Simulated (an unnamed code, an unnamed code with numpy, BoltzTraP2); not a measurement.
# KCl: polar coupling, polarons and model mobilities

Wanted: Fröhlich constants, polaron energies and a first estimate of mobilities in KCl. The cell was relaxed beforehand at this level; its volume lies 15.0 % under that of the starting entry.

Method: DFT LDA, scalar-relativistic, plane waves, PAW, in the unnamed code.

### 1. The structure

It takes space group Pm-3m (No. 221, cubic). The conventional cell has a = 3.637 Å, b = 3.637 Å, c = 3.637 Å, α = 90.00°, β = 90.00°, γ = 90.00°. Nearest to K lie 8 Cl at 3.15 Å. Nearest to Cl lie 8 K at 3.15 Å. Farther neighbours and most contacts between anions are not listed.

### 2. Tighter thresholds

The runs that follow take small differences, which need a base closer to rest than an ordinary relaxation gives.

Input file input.yaml:

```yaml
crystal:
  lattice:
    - [3.6365785285, 0.0, 0.0]
    - [0.0, 3.6365785285, 0.0]
    - [0.0, 0.0, 3.6365785285]
  atoms:
    - { symbol: K, position: [0.0, 0.0, 0.0] }
    - { symbol: Cl, position: [0.5, 0.5, 0.5] }
kpoints:
  mp_grid: { grid: [6, 6, 6] }
hamiltonian:
  xc: lda
scf:
  occupations: { method: fixed }
output:
  forces: true
  stress: true
  eigenvalues: true
relax:
  adjacent_minimum: "off"
  f_tol: 0.001
  max_steps: 60
  cell: { stress_tol: 0.01 }
```

Launch:

```console
$ dft run input.yaml --threads 2 --pin off --max-ram 5120MiB --backend cpu --events-out ev --progress --plain --runs-dir out
```

Numbers of over 12 decimals in the logs are rounded to 6 here.

Log:

```text
Engine: dft, aarch64-unknown-linux-gnu
Pseudopotentials: kind: paw
Pseudopotential: K, paw, valence charge 9, recommended cutoff 420 eV (normal), K.paw
Pseudopotential: Cl, paw, valence charge 7, recommended cutoff 420 eV (normal), Cl.paw
Functional definition: SPW92
  exchange = slater_x
  correlation = pw_c
Crystal: 2 atoms, lattice volume = 48.093 Å³
Basis set: ecut = 420 eV, 925 PW (Γ)
[...]
--- Relaxed structure (2 steps of the walk, 2 accepted, 1 SCFs on fresh bases) ---
  F+E_penalty+E_count = -2544.23091902 eV   max|allowed force component| = 3.953e-30 eV/Å   (the final SCF, on the basis selected at the relaxed cell)
  cell:  # Å, volume = 48.0814 Å³
    - [3.636293, 0, 0]
    - [0, 3.636293, 0.0]
    - [0, 0, 3.636293]
  atoms:
    - { symbol: K, position: [0, 0, 0] }
    - { symbol: Cl, position: [0.5, 0.5, 0.5] }
[key lines of the parts left out:]
SCF converged after 7 iterations
Free energy (F): -2544.230919 eV
Fermi energy:    3.290625 eV
P = ⅓ Tr σ = -0.0035 GPa (-0.035 kbar)
```

Elapsed: 2 s, on 2 threads of Arm Neoverse V1, shared host; peak memory 0.27 GiB.

Little changed from the start: no atom moved by 0.005 Å and no cell edge by 0.1 %.

A gap read on the k-mesh alone can miss the band edges.

Numbers from this step:

```yaml
free_energy: -2544.2309 eV
pressure: -0.003500 GPa
energy_per_atom: -1272.1155 eV
volume_per_atom: 24.04 Å³
vbm_k: 0, -0.5, -0.5
cbm_k: 0, 0, 0
gap_on_the_ground_state_mesh: 5.119 eV
direct_gap_on_the_ground_state_mesh: 5.358 eV
```

### 3. Effective masses

The curvature is taken from levels at small steps around each extremum, in 13 directions and at two step lengths.

Input file input.yaml:

```yaml
crystal:
  lattice:
    - [3.6362932794, 0.0, 0.0]
    - [0.0, 3.6362932794, 0.0]
    - [0.0, 0.0, 3.6362932794]
  atoms:
    - { symbol: K, position: [0.0, 0.0, 0.0] }
    - { symbol: Cl, position: [0.5, 0.5, 0.5] }
kpoints:
  mp_grid: { grid: [6, 6, 6] }
hamiltonian:
  xc: lda
scf:
  occupations: { method: gaussian, width: 0.01 }
  n_extra_bands: 8
output:
  eigenvalues: true
  eigenstates:
    kpoints:
      - [0.0, 0.0, 0.0]
      - [0.004629872, 0.0, 0.0]
      - [0.0, 0.004629872, 0.0]
      - [0.0, 0.0, 0.004629872]
      - [0.003273814, 0.003273814, 0.0]
      - [0.003273814, -0.003273814, 0.0]
      - [0.003273814, 0.0, 0.003273814]
      - [0.003273814, 0.0, -0.003273814]
      [... 204 more points cut here ...]
checkpoint:
  read: start.run
  write: ck
  compress: false
  write_wavefunctions: false
  write_every: 100000
```

Log:

```text
[...]
Crystal: 2 atoms, lattice volume = 48.081 Å³
Basis set: ecut = 420 eV, 925 PW (Γ)
Bands: 16, of which v1, the nominal top of the filled ones, is band 8 counted from 1 (7 counted from 0)
Symmetry: 48 space group operations
[...]
k-points: 20 of 216
[...]
--- Band table (eV; the first three rows and the last of 20) ---
  k-point 0: bands = [... 4 lower, -7.7533, 3.0521, 3.0521, 3.0521, 8.4100, 9.3171, 9.3171, 14.0976, ... 4 higher]
  k-point 1: bands = [... 4 lower, -7.7134, 2.3958, 3.0351, 3.0351, 9.1085, 9.5761, 10.0672, 14.0046, ... 4 higher]
  k-point 2: bands = [... 4 lower, -7.6128, 1.3861, 2.9987, 2.9987, 10.2947, 10.4791, 11.5526, 13.9810, ... 4 higher]
  k-point 19: bands = [... 4 lower, -8.0385, 1.4793, 1.4793, 1.4793, 12.2237, 12.2237, 12.2237, 13.6698, ... 4 higher]
[key lines of the parts left out:]
SCF converged after 3 iterations
Free energy (F): -2544.230919 eV
Fermi energy:    5.850310 eV
```

The job ended after 3.1 s (2 threads; peak memory 0.31 GiB).

This step gave:

| Quantity | Value |
| --- | --- |
| gap | 5.119 eV |
| least direct gap at the extrema | 5.358 eV |

Principal masses from central differences at 0.008 and 0.03 1/Å; none where several bands meet, where no mass tensor could be fitted or where the gap at the point is too small for a parabola. Band extrema:

| band | point | k1 | k2 | k3 | valleys in the zone | degeneracy | E - E_VBM (eV) | direct gap there (eV) | m1 (m_e) | m2 (m_e) | m3 (m_e) | DOS mass of one valley (m_e) | conductivity mass (m_e) | non-parabolicity (1/eV) |
| --- | --- | --- | --- | --- | --- | --- | --- | --- | --- | --- | --- | --- | --- | --- |
| conduction | Γ | 0 | 0 | 0 | 1 | 1 | 5.119 | 5.358 | 0.368 | 0.368 | 0.368 | 0.368 | 0.368 | - |
| conduction | M | 0 | -0.5 | -0.5 | 3 | 1 | 5.875 | 5.875 | 0.526 | 0.578 | 0.578 | 0.56 | 0.559 | - |
| valence | M | 0 | -0.5 | -0.5 | 3 | 1 | 0 | 5.875 | 0.479 | 3.42 | 3.42 | 1.77 | 1.12 | - |
| valence | Γ | 0 | 0 | 0 | 1 | 3 | -0.2385 | 5.358 | - | - | - | - | - | - |

The refined gap is 5.119 eV, within a few meV of the value on the ground-state mesh.

### 4. Deformation potentials

Levels of different cells share no zero. Differences between bands need none; single edges are taken against the potential at the nuclei and a deep semicore band.

This step: DFT LDA, scalar-relativistic, plane waves, PAW (unnamed code with numpy post-processing).

Numbers from this step:

| Property | Result |
| --- | --- |
| bulk modulus | 28.9 GPa |
| conduction volume potential | -4.119 eV, from the deepest semicore band |
| valence volume potential | 1.236 eV, from the deepest semicore band |
| C11 | 62.8 GPa |
| C12 | 12 GPa |
| C44 | 11.5 GPa |
| volume deformation potential of the gap | -5.354 eV, dE_gap/dlnV |
| pressure coefficient of the gap | 185 meV/GPa |

Central differences at +-0.005; hydro per unit volume strain; trig: xy = yz = xz; mean over a degenerate set; potential at the nuclei: smooth potential under a Gaussian of 0.2 Å, mean over atoms; neither reference gives absolute potentials. Deformation, by row:

| strain | band | point | kx (Å⁻¹) | ky (Å⁻¹) | kz (Å⁻¹) | dE/d(strain), from the electrostatic potential at the nuclei (eV) | the same from the deepest semicore band (eV) | lowest branch less the mean (eV) | highest branch less the mean (eV) |
| --- | --- | --- | --- | --- | --- | --- | --- | --- | --- |
| hydro | conduction | Γ | 0 | 0 | 0 | -4.877 | -4.119 | - | - |
| hydro | valence | M | 0 | -0.864 | -0.864 | 0.477 | 1.236 | - | - |
| zz | conduction | Γ | 0 | 0 | 0 | -4.881 | -4.115 | - | - |
| zz | valence | M | 0 | -0.864 | -0.864 | 2.231 | 2.997 | - | - |
| zz | valence | M | -0.864 | -0.864 | 0 | -3.054 | -2.288 | - | - |
| trig | conduction | Γ | 0 | 0 | 0 | 0.011 | 0.011 | - | - |
| trig | valence | M | 0 | -0.864 | -0.864 | 0.001 | 0 | - | - |

One per cent more volume, by uniform scaling, moves the gap of 5.12 eV by -54 meV.

### 5. Zone-centre phonons and dielectric response

The response to fields and displacements at Γ gives ε∞, the Born charges and the optical modes.

This step: DFT LDA, scalar-relativistic, plane waves, PAW (unnamed code).

input.yaml, the sections that differ from step 3:

```yaml
scf:
  occupations: { method: fixed }
output:
  eigenvalues: true
phonons:
  method: dfpt
  dielectric: true
  rigid_motions: translations
# crystal, kpoints, hamiltonian: as in step 3
# checkpoint: removed
```

Log:

```text
[...]
Crystal: 2 atoms, lattice volume = 48.081 Å³
Basis set: ecut = 420 eV, 925 PW (Γ), exchange–correlation on 50×50×50 points (8 copies of the dense FFT grid, shifted against one another)
Bands: 12, of which v1, the nominal top of the filled ones, is band 8 counted from 1 (7 counted from 0)
[... 1 set-up line as in the run before ...]
k-points: 40 of 216 (irreducible under 8 space group operations, time reversal used)
[...]
optical modes at Γ + LO–TO along q̂ = [1.0000, 0.0000, 0.0000]:
      ω (cm⁻¹)  modes    IR ((D/Å)²/amu)
[...]
optical modes at Γ + LO–TO along q̂ = [0.0000, 1.0000, 0.0000]:
      ω (cm⁻¹)  modes    IR ((D/Å)²/amu)
        136.04      2             3.4691
        213.88      1             1.7345
  optical modes at Γ + LO–TO along q̂ = [0.0000, 0.0000, 1.0000]:
      ω (cm⁻¹)  modes    IR ((D/Å)²/amu)
        136.04      2             3.4691
        213.88      1             1.7345
[key lines of the parts left out:]
SCF converged after 7 iterations
Free energy (F): -2544.230919 eV
Fermi energy:    3.290617 eV
```

Elapsed: 8.2 s, on 2 threads; peak memory 0.38 GiB; 16 s of CPU time.

This step gave:

- Γ frequencies: 0, 0, 0, 136.0, 136.0, 136.0 cm⁻¹ (negative: imaginary), no LO-TO term
- point group: m-3m

ε∞:

```
2.82 0.00 0.00
0.00 2.82 0.00
0.00 0.00 2.82
```

ε₀ (ions relaxed, fixed cell):

```
6.98 0.00 0.00
0.00 6.98 0.00
0.00 0.00 6.98
```

Born charge (rows field, columns displacement) (e), principal values of the symmetric part by kind of site:

| atom | atoms with these values | low | middle | high | mean |
| --- | --- | --- | --- | --- | --- |
| K1 | 1 | 1.18 | 1.18 | 1.18 | 1.18 |
| Cl2 | 1 | -1.18 | -1.18 | -1.18 | -1.18 |

In full for Cl2:

```
-1.18  0.00  0.00
 0.00 -1.18  0.00
 0.00  0.00 -1.18
```

Transverse modes. Lines of the infrared spectrum (strongest = 100):

| position (cm⁻¹) | label | IR intensity ((D/A)^2/amu), degenerate modes summed, relative |
| --- | --- | --- |
| 136 | T1u | 100 |

No LO-TO term; unit eigenvectors of the mass-weighted matrix. Modes at Γ, with each element's share of the kinetic energy:

| mode | frequency (cm⁻¹) | symmetry | K % | Cl % |
| --- | --- | --- | --- | --- |
| 1 | 0.0 | T1u | 52 | 48 |
| 2 | 0.0 | T1u | 52 | 48 |
| 3 | 0.0 | T1u | 52 | 48 |
| 4 | 136.0 | T1u | 48 | 52 |
| 5 | 136.0 | T1u | 48 | 52 |
| 6 | 136.0 | T1u | 48 | 52 |

Displacements in mode 5 (136.0 cm⁻¹), the largest set to 1:
```
K1   0.00  0.00 -0.91
Cl2  0.00  0.00  1.00
```

The ions raise the dielectric constant from 2.82 to 6.98, as means over the axes. At Γ itself the modes leave out the LO-TO term; with it the longitudinal polar modes lie above their transverse partners.

### 6. Models fed with these numbers

The masses and dielectric data now enter closed formulas: Feynman's polaron for polar coupling, and, with the potentials and the stiffness, relaxation times for acoustic, polar and impurity scattering.

This step: DFT LDA, scalar-relativistic, plane waves, PAW (unnamed code with numpy post-processing).

This step gave:

```
electron hydrogenic level : 103 meV, effective-mass donor or acceptor, conductivity mass and static constant
electron bohr radius      : 10 Å
```

Parabolic valleys; elastic rates added, polar scattering with in-scattering (Rode's ladder). Electrons at 300 K, model:

| n = N_ionised (cm^-3) | mobility (cm²/Vs) | \|S\| (uV/K) | conductivity (S/cm) | power factor (uW/cm K²) |
| --- | --- | --- | --- | --- |
| 1.00e15 | 38 | 946 | 0.00609 | 0.00545 |
| 1.00e16 | 37.8 | 748 | 0.0605 | 0.0339 |
| 1.00e17 | 36.4 | 554 | 0.583 | 0.179 |
| 1.00e18 | 32.9 | 366 | 5.28 | 0.707 |
| 1.00e19 | 31 | 189 | 49.7 | 1.77 |
| 1.00e20 | 35.5 | 60 | 569 | 2.04 |

Isotropic Froehlich model, one effective LO mode; binding, v, w, mass and radius near 0 K, while the mobility takes v and w at 300 K. Polarons, by row:

| carrier | Froehlich alpha | alpha hw (meV) | Feynman binding energy (meV) | v | w | model mass v²/w² (band masses) | radius (Å) | Hellwarth mobility at 300 K (cm²/Vs) |
| --- | --- | --- | --- | --- | --- | --- | --- | --- |
| electron | 2.9 | 76.8 | 80.5 | 3.36 | 2.52 | 1.78 | 28.2 | 20 |
| hole | 6.36 | 169 | 192 | 5.07 | 1.72 | 8.7 | 7.36 | 1.19 |

300 K, model. Table of mobility, electron, mobility by carriers:

| carriers (cm^-3) | mobility, electron, mobility (cm²/Vs) |
| --- | --- |
| 1.0e15 | 38 |
| 1.0e16 | 37.8 |
| 1.0e17 | 36.4 |
| 1.0e18 | 32.9 |
| 1.0e19 | 31 |
| 1.0e20 | 35.5 |

Models at n = N_ionised = 1e16 cm^-3; no intervalley or optical deformation scattering. The electron mobility by temperature; values in cm²/Vs:

| temperature (K) | Hellwarth polaron | acoustic | polar optical | impurity | total |
| --- | --- | --- | --- | --- | --- |
| 100 | 86.1 | 11700 | 442 | 5390 | 350 |
| 150 | 40 | 6390 | 131 | 8490 | 121 |
| 200 | 28.1 | 4150 | 70.4 | 11900 | 67.3 |
| 300 | 20 | 2260 | 38.8 | 19300 | 37.8 |
| 400 | 16.9 | 1470 | 29.4 | 27500 | 28.6 |
| 500 | 15.2 | 1050 | 25 | 36300 | 24.2 |
| 700 | 13.1 | 634 | 20.4 | 55500 | 19.5 |

Models at n = N_ionised = 1e16 cm^-3; no intervalley or optical deformation scattering. Table of hole mobility, Hellwarth polaron by temperature:

| temperature (K) | hole mobility, Hellwarth polaron (cm²/Vs) |
| --- | --- |
| 100 | 5.29 |
| 150 | 2.17 |
| 200 | 1.5 |
| 300 | 1.19 |
| 400 | 1.13 |
| 500 | 1.11 |
| 700 | 1.09 |

Formulas: α = (e²/4πε₀ħ)(1/ε∞ − 1/ε₀)√(m/2ħω) with the density-of-states mass of one valley; Feynman's variational v and w at temperature (Ōsaka), with Hellwarth's mobility on the conductivity mass; acoustic rate ∝ D² kT g(E)/C; Brooks–Herring impurities; elastic rates added at each energy, and the polar term solved with its in-scattering on Rode's ladder of energies E ± ħω; hydrogenic level 13.6 eV · m/ε₀² on the conductivity mass. The relaxation-time rows were computed again from the same inputs, since a first pass had left out the in-scattering and read low.

The models took:

| Quantity | Value |
| --- | --- |
| masses from | DFT LDA, scalar-relativistic, plane waves, PAW  |
| coupling from | DFT LDA, scalar-relativistic, plane waves, PAW  |
| ε∞ | 2.825  |
| ε static | 6.982  |
| LO energy | 26.52 meV, effective (Hellwarth-Biaggio B) |
| longitudinal modulus | 51.6 GPa |
| potential reference | deepest semicore band  |
| electron DOS mass | 0.368 m_e, one valley and band |
| electron conductivity mass | 0.368 m_e |
| electron valleys or bands | 1  |
| electron deformation potential | 4.12 eV (0.5 at least) |
| hole DOS mass | 1.77 m_e, one valley and band |
| hole conductivity mass | 1.12 m_e |
| hole valleys or bands | 3  |

### 7. What came out

| Property | Result |
| --- | --- |
| electron polaron | α = 2.9, binding 80.5 meV, Hellwarth mobility (polar modes) 20 cm²/Vs at 300 K |
| hole polaron | α = 6.36, binding 192 meV, Hellwarth mobility (polar modes) 1.19 cm²/Vs at 300 K |
| electron mobility, model, 300 K, 1e17 cm⁻³ | 36.4 cm²/Vs |
| electron hydrogenic level | 103 meV, effective-mass donor or acceptor, conductivity mass and static constant |
| electron bohr radius | 10 Å |

**Reading.** The relaxation-time mobilities include in-scattering, computed again from the inputs after a first pass without it. The electron couples with intermediate strength, and forms a large polaron of raised mass. The hole couples strongly (α over 6): the continuum model fails near the lattice spacing, and a small polaron is likely. No relaxation-time mobility is given for the hole: its polar coupling is too strong for a scattering picture. The continuum model cannot tell whether a carrier traps itself on a few atoms, as holes do in many halides and oxides. Two models stand side by side: the polaron model dresses the carrier and counts polar modes alone, while the relaxation-time model keeps the bare mass and adds acoustic and impurity scattering, so their mobilities need not agree. Hellwarth's formula also reads low where kT is well under the phonon energy, by about 3kT/2ħω. For electrons at 300 K and 1e16 cm⁻³ the polar optical scattering limits the model's mobility. These are closed-form models on parabolic, isotropic bands, good for trends. They leave out intervalley, optical deformation and piezoelectric scattering, so where polar coupling is weak the mobilities can be several times too high, for holes up to ten times. Semilocal functionals usually give gaps that are too small, and light masses that are too light along with them.

[Launcher and loader lines and one remark on files are left out of these logs.]

[Logs are printed without paths, hosts, clocks, repeated set-up lines and the standing remarks that a program may print on its own settings, such as how far it seeks lower states.]

[Hosts, paths, dates, database ids (printed as entryN), source tags and the programs' standing remarks are cut or masked in the printed files.]
